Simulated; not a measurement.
# Electron–phonon renormalisation of the gap of BAs, part 3 of 5

Aim: by how much do lattice vibrations shift the gap of BAs at 0 K and on heating?

DFT LDA, scalar-relativistic, plane waves, PAW.

So far, gap on the ground-state mesh (eV): step 2 (the cell as tabulated) 1.13; step 3 (effective masses) 1.13; step 6 (frozen phonon, amplitude 0.15743 amu½ Å) 0.747.

**9. Phonons, k-mesh 10×10×10, q mesh 2×2×2**

This step: DFT LDA, scalar-relativistic, plane waves, PAW.

The input, input.yaml:

```yaml
crystal:
  lattice:
    - [0.0, 2.3885, 2.3885]
    - [2.3885, 0.0, 2.3885]
    - [2.3885, 2.3885, 0.0]
  atoms:
    - { symbol: B, position: [0.0, 0.0, 0.0] }
    - { symbol: As, position: [0.75, 0.75, 0.75] }
kpoints:
  mp_grid: { grid: [10, 10, 10] }
hamiltonian:
  xc: lda
scf:
  occupations: { method: fixed }
output:
  eigenvalues: true
phonons:
  method: dfpt
  qmesh: [2, 2, 2]
  temperatures: { t_max: 1000, t_step: 50 }
  qpath:
    path:
      - [[0.0, 0.0, 0.0], [-0.5, -0.5, 0.0], [-0.375, -0.375, 0.25]]
      - [[-0.375, 0.0, 0.375], [0.0, 0.0, 0.0], [0.0, 0.0, 0.5], [-0.5, -0.25, 0.25], [-0.5, -0.5, 0.0]]
    npoints: 10
```

The run is started by

```sh
$ dft run input.yaml --threads 8 --pin off --max-ram 16384MiB --backend cpu --events-out ev --progress --plain --runs-dir out
```

Numbers of over 12 decimals in the logs are rounded to 6 here.

What it wrote:

```text
Warning: phonons: the dynamical matrix that this run interpolates holds no multipole term above the dipole-dipole one, and a site of this crystal is no centre of inversion, so its interpolated transverse optical and acoustic branches and sound speeds can stay off near Gamma, and the density of states and the thermodynamics with them. What a run solves at a wave vector of phonons.qpoints, Gamma apart, where the deck admits one, is free of this, and under fd what a larger phonons.supercell samples
[...]
Crystal: 2 atoms, lattice volume = 27.252 Å³
Basis set: ecut = 420 eV, 531 PW (Γ), exchange–correlation on 48×48×48 points (8 copies of the dense FFT grid, shifted against one another)
Bands: 13, of which v1, the nominal top of the filled ones, is band 9 counted from 1 (8 counted from 0)
Symmetry: 24 space group operations
k-points: 47 of 1000 (time reversal used)
[...]
SCF iter   1: F=—  HF=-4923.524008 eV  |F-HF|=—  |Δ(HF+E_count)|=         —  Δρ=7.13e-3  dr2=1.40e-2  ethr=1.77e-3  ⟨swp⟩=4.4  Hψ=3043  notcnv=0  defer=66
[...]
SCF iter   8: F=-4923.519197 eV  HF=-4923.519197 eV  |F-HF|=0.00e0  |Δ(HF+E_count)|=  9.09e-12  Δρ=1.87e-8  dr2=8.04e-14  ethr=1.00e-12  ⟨swp⟩=5.5  Hψ=2523  notcnv=0
SCF 1 converged in 8 iterations: F = -4923.519197 eV  dr2 = 8.04e-14
[...]
k-points: 171 of 1000 (irreducible under 4 space group operations, time reversal used)
[...]
SCF iter   3: F=-4923.519197 eV  HF=-4923.519197 eV  |F-HF|=9.09e-13  |Δ(HF+E_count)|=  2.73e-12  Δρ=4.54e-8  dr2=5.56e-13  ethr=1.00e-12  ⟨swp⟩=1.0  Hψ=5130  notcnv=0
SCF 2 converged in 3 iterations: F = -4923.519197 eV  dr2 = 5.56e-13
[...]
Bands: 10, of which v1, the nominal top of the filled ones, is band 9 counted from 1 (8 counted from 0)
k-points: 110 of 1000 (irreducible under 6 space group operations, time reversal used)
[...]
Eigensolver: Dense (110 Hₖ)
SCF iter   1: F=—  HF=-4923.518886 eV  |F-HF|=—  |Δ(HF+E_count)|=         —  Δρ=1.26e-4  dr2=1.12e-6  ethr=1.00e-1
[...]
SCF iter   3: F=-4923.518885 eV  HF=-4923.518885 eV  |F-HF|=3.72e-8  |Δ(HF+E_count)|=   9.47e-8  Δρ=2.40e-5  dr2=7.04e-8  ethr=2.90e-9
SCF 1 converged in 3 iterations: F = -4923.518885 eV  dr2 = 7.04e-8
[...]
DFPT response loops at q = (0, 0, -0.5) (fractional): preconditioner auto → Resta (q_TF=auto, 2.546 Å⁻¹)  ε∞=7.3 (no band partly filled); β = 1.00, the filter's whole step (`scf.mixing.beta` (0.50) is not read by the response loops at its default; to damp them type it under 1.00, their step now; it binds the ground state too); Broyden in place of MSR1
[...]
SCF converged after 8 iterations
Free energy (F): -4923.519197 eV
[...]
Internal energy: -4923.519197 eV  (E = F + TS)
E sigma→0 (E₀):  -4923.519197 eV
Fermi energy:    10.840594 eV
[...]
--- Band table (eV; the first three rows and the last of 47) ---
  k-point 0: bands = [... 5 lower, -4.5508, 10.8406, 10.8406, 10.8406, 14.0938, 14.0938, 14.0938, 15.4874]
  k-point 1: bands = [... 5 lower, -4.3873, 9.4512, 10.5398, 10.5398, 14.2244, 14.4895, 14.4895, 16.3644]
  k-point 2: bands = [... 5 lower, -3.9050, 7.0942, 9.9673, 9.9673, 14.0121, 15.2045, 15.2045, 17.9550]
  k-point 46: bands = [... 5 lower, -0.2925, 2.8551, 5.4768, 5.7304, 15.3352, 15.6152, 18.6440, 18.6775]
--- Phonons (Γ-DFPT): 2 representative perturbations + reference (Σ response iterations 6) ---
  ASR residual: 1.542e-5 → 0.000e0 eV/Å²; symmetrization residual: 1.124e-6 eV/Å²
  ASR residual per site (eV/Å²): 1.77e-6 1.54e-5
  Γ frequencies (cm⁻¹): 0.00 0.00 0.00 680.20 680.20 680.20
  Unit cell's response to a homogeneous field: 3 representative field directions (Σ response iterations 15)
  ε∞ (high-frequency dielectric tensor):
        9.773335     0.000000     0.000000
        0.000000     9.773335     0.000000
        0.000000     0.000000     9.773335
  ε⁰ (static dielectric tensor): not given — the deck does not say what the cell's rigid motions are, and on a molecule in a box or a wire the rigid rotations would enter the sum over the modes at Γ. For a crystal or a slab, whose only rigid motions are the translations, set phonons.rigid_motions: translations.
  Born effective charges Z* (e; rows j = field, columns β = displacement):
    site 0:
        -0.45816    0.00000   -0.00000
        -0.00000   -0.45816   -0.00000
         0.00000   -0.00000   -0.45816
    site 1:
         0.45816   -0.00000    0.00000
         0.00000    0.45816    0.00000
        -0.00000    0.00000    0.45816
  Z* charge neutrality: 6.089e-5 e pre-enforcement
  solved inside a basis spanned on the 10×10×10 k-mesh, on 10×10×10 k-points, its susceptibility summed on 14×14×14: ε∞ is read to err by 2.9e-2, Z* by 1.5e-2 e; Z* is corrected for what the basis lacks
  optical modes at Γ without the LO–TO term, one row a degenerate level:
      ω (cm⁻¹)  modes    IR ((D/Å)²/amu)
        680.20      3             1.5379
  optical modes at Γ + LO–TO along q̂ = [1.0000, 0.0000, 0.0000]:
      ω (cm⁻¹)  modes    IR ((D/Å)²/amu)
        680.20      2             1.0253
        683.21      1             0.5126
  optical modes at Γ + LO–TO along q̂ = [0.0000, 1.0000, 0.0000]:
      ω (cm⁻¹)  modes    IR ((D/Å)²/amu)
        680.20      2             1.0253
        683.21      1             0.5126
  optical modes at Γ + LO–TO along q̂ = [0.0000, 0.0000, 1.0000]:
      ω (cm⁻¹)  modes    IR ((D/Å)²/amu)
        680.20      2             1.0253
        683.21      1             0.5126
--- Phonons (arbitrary-q DFPT): 3 irreducible q on the 2×2×2 mesh ---
  q = [0.0000, 0.0000, 0.0000] (star 1, of the zone-centre solve; hermiticity 1.40e-7, symmetrization 5.51e-12): -0.00 -0.00 0.00 680.20 680.20 680.20
  q = [0.0000, 0.0000, -0.5000] (star 4, 2 solved perturbations on 282 of 1000 k-point pairs; hermiticity 5.26e-6, symmetrization 1.40e-6): 139.55 139.55 303.12 654.50 654.50 689.90
  q = [0.0000, -0.5000, -0.5000] (star 3, 4 solved perturbations in 546 linear systems a pass and spin channel, the states on 171 of 1000 k-point pairs; hermiticity 2.18e-8, symmetrization 6.98e-11): 192.46 192.46 312.57 615.04 615.04 718.58
  sum rule: each row above includes the acoustic sum rule's correction from the zone centre's row sums; it moved no ω² by more than (0.24 cm⁻¹)²
  mesh force constants: q→R imaginary residual 3.08e-17; ASR residual 1.542e-5 → 0.000e0 eV/Å²; symmetrization residual 1.421e-14 eV/Å²
  interpolated dispersion: 63 rows × 6 modes
  density of states and harmonic sums: on the 22×22×22 q-mesh, interpolated from the force constants of a 2×2×2 supercell (with the dipole–dipole term)
  largest difference from the sums on the solved wave vectors: F 5.58e-2 eV, S 8.81e-5 and C_V 3.23e-5 eV/K
  zero-point energy: 0.160097 eV/cell   skipped modes (ω ≤ 0): 3   left out of the sums: 4.70e-5 of the cell's modes: C_V's classical limit lies that fraction below 3 k_B per atom; for a crystal, a wire or a layer, F and S can be off by more, and a phonons.interpolated_qmesh denser along its periods is the remedy for the sampling
```

Elapsed: 21 s, on 8 threads of Intel Xeon at 2.70GHz, shared host; peak memory 0.7 GiB; 1.8 min of CPU time.

This step gave:

* free energy: -4923.5192 eV
* energy per atom: -2461.7596 eV
* CBM k: 0, 0.4, 0.4
* ε static absent: rigid_motions_undeclared
* lowest on path: 0 cm⁻¹
* zero point energy: 0.1601 eV/cell
* unstable on mesh: no
* share imaginary: 0
* highest frequency: 718.5 cm⁻¹
* mean frequency: 430.4 cm⁻¹
* phonon gap: 311.7, 615.5 cm⁻¹, widest gap in the spectrum
* Debye temperature moment2: 912 K, from the second moment of the spectrum
* log mean frequency: 352 cm⁻¹
* gap on the ground-state mesh: 1.129 eV
* direct gap on the ground-state mesh: 3.253 eV

LO-TO term included. Phonon branches along the path, in cm⁻¹:

| point | branch 1 | branch 2 | branch 3 | branch 4 | branch 5 | branch 6 |
| --- | --- | --- | --- | --- | --- | --- |
| Γ | 0 | 0 | 0 | 680 | 680 | 683 |
| halfway | 127 | 127 | 219 | 653 | 653 | 704 |
| X | 192 | 192 | 313 | 615 | 615 | 719 |
| halfway | 189 | 210 | 307 | 618 | 621 | 712 |
| U | 179 | 242 | 290 | 627 | 636 | 695 |
| jump to K | 179 | 242 | 290 | 627 | 636 | 695 |
| halfway | 109 | 155 | 226 | 662 | 664 | 686 |
| Γ | 0 | 0 | 0 | 680 | 680 | 683 |
| halfway | 96 | 96 | 207 | 668 | 668 | 689 |
| L | 140 | 140 | 303 | 654 | 654 | 690 |
| halfway | 164 | 209 | 292 | 638 | 660 | 678 |
| W | 210 | 239 | 282 | 617 | 662 | 675 |
| halfway | 201 | 212 | 301 | 616 | 631 | 705 |
| X | 192 | 192 | 313 | 615 | 615 | 719 |

The phonon branches as a text plot (rows in cm⁻¹):

```
    704 |   ***************                  ******         *****
    674 |******            ********************    *********
    644 |      ***       *******               *********   ***
    614 |         *********                             *********
    584 |
    554 |
    524 |
    494 |
    464 |
    434 |
    404 |
    374 |
    344 |
    314 |           *****                        ***          ***
    284 |        ***     ****                  **   **********
    255 |       *         ** ***             **          *
    225 |      *       ***  *** *                      ** ****
    195 |    **   ********     * *          *        ** *********
    165 |        *        ***   * **       *       *****
    135 |   *  **            *** *        *   *******
    105 |  * **                 * ***       **
     75 |   *                    ***     ***
     45 | **                        **  **
     15 |**                          ****
         Γ           X  U|K            Γ         L        W     X
```

Tetrahedra on 22 22 22, mean over bins of 10 cm⁻¹. Table of phonon density of states by wavenumber; read off at these points:

| wavenumber (cm⁻¹) | phonon density of states (1/cm⁻¹/cell) |
| --- | --- |
| 5 | 1.0e-5 |
| 25 | 2.6e-4 |
| 45 | 8.9e-4 |
| 65 | 0.00192 |
| 85 | 0.00348 |
| 105 | 0.00583 |
| 125 | 0.00979 |
| 145 | 0.0188 |
| 165 | 0.0192 |
| 185 | 0.0198 |
| 195 | 0.0170 |
| 215 | 0.0113 |
| 235 | 0.0128 |
| 255 | 0.00508 |
| 275 | 0.0128 |
| 285 | 0.0306 |
| 295 | 0.0174 |
| 315 | 2.5e-4 |
| 335 | 0 |
| 355 | 0 |
| 375 | 0 |
| 395 | 0 |
| 415 | 0 |
| 435 | 0 |
| 455 | 0 |
| 475 | 0 |
| 495 | 0 |
| 515 | 0 |
| 535 | 0 |
| 545 | 0 |
| 565 | 0 |
| 585 | 0 |
| 605 | 0 |
| 625 | 0.0234 |
| 645 | 0.0355 |
| 655 | 0.0632 |
| 665 | 0.0329 |
| 685 | 0.0430 |
| 705 | 0.0126 |
| 725 | 0 |

On this path the spectrum ends at 719 cm⁻¹ (at X). No branch goes imaginary on this path.

**10. Reference at rest, 16 atoms**

System of this step: BAs. Symmetry: F-43m, No. 216, cubic system. Conventional cell: a = 4.777 Å, b = 4.777 Å, c = 4.777 Å, α = 90.00°, β = 90.00°, γ = 90.00°. Nearest to B lie 4 As at 2.07 Å. Nearest to As lie 4 B at 2.07 Å. Farther neighbours are not listed.

The input, input.yaml:

```yaml
crystal:
  lattice:
    - [0.0, 4.777, 4.777]
    - [4.777, 0.0, 4.777]
    - [4.777, 4.777, 0.0]
  atoms:
    - { symbol: B, position: [0.0, 0.0, 0.0] }
    - { symbol: B, position: [0.5, 0.0, 0.0] }
    - { symbol: B, position: [0.0, 0.5, 0.0] }
    - { symbol: B, position: [0.5, 0.5, 0.0] }
    - { symbol: B, position: [0.0, 0.0, 0.5] }
    - { symbol: B, position: [0.5, 0.0, 0.5] }
    - { symbol: B, position: [0.0, 0.5, 0.5] }
    - { symbol: B, position: [0.5, 0.5, 0.5] }
    - { symbol: As, position: [0.375, 0.375, 0.375] }
    - { symbol: As, position: [0.875, 0.375, 0.375] }
    - { symbol: As, position: [0.375, 0.875, 0.375] }
    - { symbol: As, position: [0.875, 0.875, 0.375] }
    - { symbol: As, position: [0.375, 0.375, 0.875] }
    - { symbol: As, position: [0.875, 0.375, 0.875] }
    - { symbol: As, position: [0.375, 0.875, 0.875] }
    - { symbol: As, position: [0.875, 0.875, 0.875] }
kpoints:
  mp_grid: { grid: [3, 3, 3] }
hamiltonian:
  xc: lda
scf:
  occupations: { method: gaussian, width: 0.01 }
  n_extra_bands: 8
output:
  stress: true
  eigenvalues: true
  eigenstates:
    kpoints:
      - [0.0, 0.0, 0.0]
      - [0.0, 0.800578082, 0.800578082]
      - [0.800578082, 0.0, 0.800578082]
      - [0.800578082, 0.800578082, 0.0]
```

What it wrote:

```text
[...]
Crystal: 16 atoms, lattice volume = 218.020 Å³
Basis set: ecut = 420 eV, 4279 PW (Γ)
Bands: 80, of which v1, the nominal top of the filled ones, is band 72 counted from 1 (71 counted from 0)
Symmetry: 192 space group operations
[...]
k-points: 4 of 27 (time reversal used)
[...]
--- Band table (eV) ---
  k-point 0: bands = [... 68 lower, 9.0314, 10.8467, 10.8467, 10.8467, 12.1828, 12.1828, 12.1828, 12.2733, ... 4 higher]
  k-point 1: bands = [... 68 lower, 9.3357, 9.3357, 10.1668, 10.1668, 12.6303, 12.6303, 12.6303, 13.6827, ... 4 higher]
  k-point 2: bands = [... 68 lower, 8.9198, 8.9198, 9.1388, 9.1388, 12.0745, 13.0457, 13.9206, 14.3393, ... 4 higher]
  k-point 3: bands = [... 68 lower, 8.2252, 8.3369, 8.3369, 9.9589, 13.2810, 13.5316, 13.5316, 14.5770, ... 4 higher]
[key lines of the parts left out:]
SCF converged after 7 iterations
Free energy (F): -39388.002537 eV
Fermi energy:    11.460562 eV
P = ⅓ Tr σ = -3.8955 GPa (-38.955 kbar)
```

Wall time 2.8 s (8 threads); peak memory 0.74 GiB; 17 s of CPU time.

The run ends at a pressure of -3.90 GPa.

**11. Thermal line, sign 1**

All modes are displaced at once by their r.m.s. amplitudes at 0 K with random signs.

input.yaml, the sections that differ from step 10:

```yaml
crystal:
  lattice:
    - [0.0, 4.777, 4.777]
    - [4.777, 0.0, 4.777]
    - [4.777, 4.777, 0.0]
  atoms:
    - { symbol: B, position: [0.0048491962, 0.0043419518, 0.0011068812] }
    - { symbol: B, position: [0.4992171984, -0.0082353166, -0.0022913451] }
    - { symbol: B, position: [-0.0134704816, 0.511279015, 0.021837798] }
    - { symbol: B, position: [0.4919719712, 0.5096358064, 0.0005024552] }
    - { symbol: B, position: [0.0135717249, -0.0106073396, 0.5093875475] }
    - { symbol: B, position: [0.5075695863, -0.0151525619, 0.5044486566] }
    - { symbol: B, position: [0.0042388975, 0.4913552325, 0.5021888818] }
    - { symbol: B, position: [0.4863707984, 0.4991877659, 0.5017647067] }
    - { symbol: As, position: [0.383967756, 0.3804612979, 0.3664534557] }
    - { symbol: As, position: [0.8748391055, 0.3653172779, 0.3808399642] }
    - { symbol: As, position: [0.3733717246, 0.8704197898, 0.3788769379] }
    - { symbol: As, position: [0.8762614489, 0.8736686405, 0.3725766421] }
    - { symbol: As, position: [0.3700963453, 0.3736800186, 0.8750802875] }
    - { symbol: As, position: [0.8710538227, 0.3792854678, 0.8849118041] }
    - { symbol: As, position: [0.3812586915, 0.877863854, 0.8621491356] }
    - { symbol: As, position: [0.8699707994, 0.8819289682, 0.8734925418] }
# kpoints, hamiltonian, scf, output: as in step 10
```

What it wrote:

```text
[...]
Crystal: 16 atoms, lattice volume = 218.020 Å³
Basis set: ecut = 420 eV, 4279 PW (Γ)
Bands: 80, of which v1, the nominal top of the filled ones, is band 72 counted from 1 (71 counted from 0)
Symmetry: 1 space group operations
[...]
k-points: 14 of 27 (time reversal used)
[...]
SCF iter   1: F=—  HF=-39387.415057 eV  |F-HF|=—  |Δ(HF+E_count)|=         —  Δρ=6.90e-3  dr2=1.02e-1  ethr=1.77e-3  ⟨swp⟩=6.9  Hψ=4490  notcnv=0
[...]
SCF iter   7: F=-39387.377085 eV  HF=-39387.377085 eV  |F-HF|=1.20e-8  |Δ(HF+E_count)|=   3.94e-8  Δρ=1.98e-6  dr2=1.07e-8  ethr=6.94e-11  ⟨swp⟩=8.7  Hψ=4969  notcnv=0
SCF 1 converged in 7 iterations: F = -39387.377085 eV  dr2 = 1.07e-8
[...]
SCF converged after 7 iterations
Free energy (F): -39387.377085 eV
[...]
Internal energy: -39387.377085 eV  (E = F + TS)
E sigma→0 (E₀):  -39387.377085 eV
Fermi energy:    11.477104 eV
[...]
--- Stress (GPa, compression-positive) ---
       -3.312403       0.782012      -0.852066
        0.782012      -3.254153      -0.528932
       -0.852066      -0.528932      -3.200159
  P = ⅓ Tr σ = -3.2556 GPa (-32.556 kbar)
--- Band table (eV; the first three rows and the last of 14) ---
  k-point 0: bands = [... 68 lower, 9.2622, 10.6373, 10.9967, 11.0216, 11.9326, 12.0545, 12.2021, 12.2398, ... 4 higher]
  k-point 1: bands = [... 68 lower, 9.3730, 9.4194, 10.2661, 10.2998, 12.5436, 12.6164, 12.7312, 13.6435, ... 4 higher]
  k-point 2: bands = [... 68 lower, 9.1637, 9.4287, 10.0708, 10.3420, 12.4033, 12.5951, 12.6595, 13.5650, ... 4 higher]
  k-point 13: bands = [... 68 lower, 8.3098, 8.4142, 8.5007, 9.9247, 13.1603, 13.3332, 13.5851, 14.3897, ... 4 higher]
```

The job ended after 6.3 s (8 threads; peak memory 1 GiB).

Numbers from this step:

| Property | Result |
| --- | --- |
| free energy | -39387.3771 eV |
| pressure | -3.256 GPa |
| energy per atom | -2461.7111 eV |

From the run's Fermi level; bands 1 to 72 are filled. Levels at the listed points:

| k1 | k2 | k3 | band 70 (eV) | band 71 (eV) | band 72 (eV) | band 73 (eV) | band 74 (eV) | band 75 (eV) |
| --- | --- | --- | --- | --- | --- | --- | --- | --- |
| 0 | 0 | 0 | -0.8398 | -0.4804 | -0.4555 | 0.4555 | 0.5774 | 0.725 |
| 0 | 0.8006 | 0.8006 | -1.673 | -1.381 | -1.33 | 0.4479 | 1.403 | 1.55 |
| 0.8006 | 0 | 0.8006 | -1.666 | -1.38 | -1.322 | 0.4508 | 1.395 | 1.597 |
| 0.8006 | 0.8006 | 0 | -1.69 | -1.372 | -1.331 | 0.4547 | 1.417 | 1.554 |

The run ends at a pressure of -3.26 GPa.

**12. Displaced supercell, sign -1**

The mirror configuration, which cancels the odd orders.

input.yaml, the sections that differ from step 11:

```yaml
crystal:
  lattice:
    - [0.0, 4.777, 4.777]
    - [4.777, 0.0, 4.777]
    - [4.777, 4.777, 0.0]
  atoms:
    - { symbol: B, position: [-0.0048491962, -0.0043419518, -0.0011068812] }
    - { symbol: B, position: [0.5007828016, 0.0082353166, 0.0022913451] }
    - { symbol: B, position: [0.0134704816, 0.488720985, -0.021837798] }
    - { symbol: B, position: [0.5080280288, 0.4903641936, -0.0005024552] }
    - { symbol: B, position: [-0.0135717249, 0.0106073396, 0.4906124525] }
    - { symbol: B, position: [0.4924304137, 0.0151525619, 0.4955513434] }
    - { symbol: B, position: [-0.0042388975, 0.5086447675, 0.4978111182] }
    - { symbol: B, position: [0.5136292016, 0.5008122341, 0.4982352933] }
    - { symbol: As, position: [0.366032244, 0.3695387021, 0.3835465443] }
    - { symbol: As, position: [0.8751608945, 0.3846827221, 0.3691600358] }
    - { symbol: As, position: [0.3766282754, 0.8795802102, 0.3711230621] }
    - { symbol: As, position: [0.8737385511, 0.8763313595, 0.3774233579] }
    - { symbol: As, position: [0.3799036547, 0.3763199814, 0.8749197125] }
    - { symbol: As, position: [0.8789461773, 0.3707145322, 0.8650881959] }
    - { symbol: As, position: [0.3687413085, 0.872136146, 0.8878508644] }
    - { symbol: As, position: [0.8800292006, 0.8680710318, 0.8765074582] }
# kpoints, hamiltonian, scf, output: as in step 11
```

What it wrote:

```text
[...]
Crystal: 16 atoms, lattice volume = 218.020 Å³
Basis set: ecut = 420 eV, 4279 PW (Γ)
Bands: 80, of which v1, the nominal top of the filled ones, is band 72 counted from 1 (71 counted from 0)
Symmetry: 1 space group operations
[...]
k-points: 14 of 27 (time reversal used)
[...]
k-point 0: bands = [... 68 lower, 9.4168, 10.7147, 10.8264, 11.1185, 11.9420, 12.1015, 12.1803, 12.1975, ... 4 higher]
  k-point 1: bands = [... 68 lower, 9.3038, 9.3518, 10.0985, 10.1892, 12.4187, 12.5207, 12.6258, 13.5680, ... 4 higher]
  k-point 2: bands = [... 68 lower, 9.2138, 9.4570, 10.1496, 10.3782, 12.4906, 12.5480, 12.7694, 13.6049, ... 4 higher]
  k-point 13: bands = [... 68 lower, 8.2386, 8.2833, 8.6524, 10.0729, 13.2359, 13.4378, 13.6017, 14.4187, ... 4 higher]
[key lines of the parts left out:]
SCF converged after 7 iterations
Free energy (F): -39387.371026 eV
Fermi energy:    11.530275 eV
P = ⅓ Tr σ = -3.2346 GPa (-32.346 kbar)
```

Elapsed: 5.8 s, on 8 threads; peak memory 1 GiB.

This step gave:

```
free energy     : -39387.3710 eV
pressure        : -3.235 GPa
energy per atom : -2461.7107 eV
```

From the run's Fermi level; bands 1 to 72 are filled. Levels at the listed points:

| k1 | k2 | k3 | band 70 (eV) | band 71 (eV) | band 72 (eV) | band 73 (eV) | band 74 (eV) | band 75 (eV) |
| --- | --- | --- | --- | --- | --- | --- | --- | --- |
| 0 | 0 | 0 | -0.8156 | -0.7038 | -0.4117 | 0.4117 | 0.5712 | 0.6501 |
| 0 | 0.8006 | 0.8006 | -1.715 | -1.509 | -1.327 | 0.3979 | 1.372 | 1.464 |
| 0.8006 | 0 | 0.8006 | -1.648 | -1.562 | -1.319 | 0.3993 | 1.35 | 1.544 |
| 0.8006 | 0.8006 | 0 | -1.671 | -1.541 | -1.33 | 0.4012 | 1.346 | 1.524 |

The run ends at a pressure of -3.23 GPa.

(Continued in part 4 of 5.)

[Launcher and loader lines and one remark on files are left out of these logs.]

[Logs are printed without paths, hosts, clocks, repeated set-up lines and the standing remarks that a program may print on its own settings, such as how far it seeks lower states.]

[Hosts, paths, dates, database ids (printed as entryN), source tags and the programs' standing remarks are cut or masked in the printed files.]
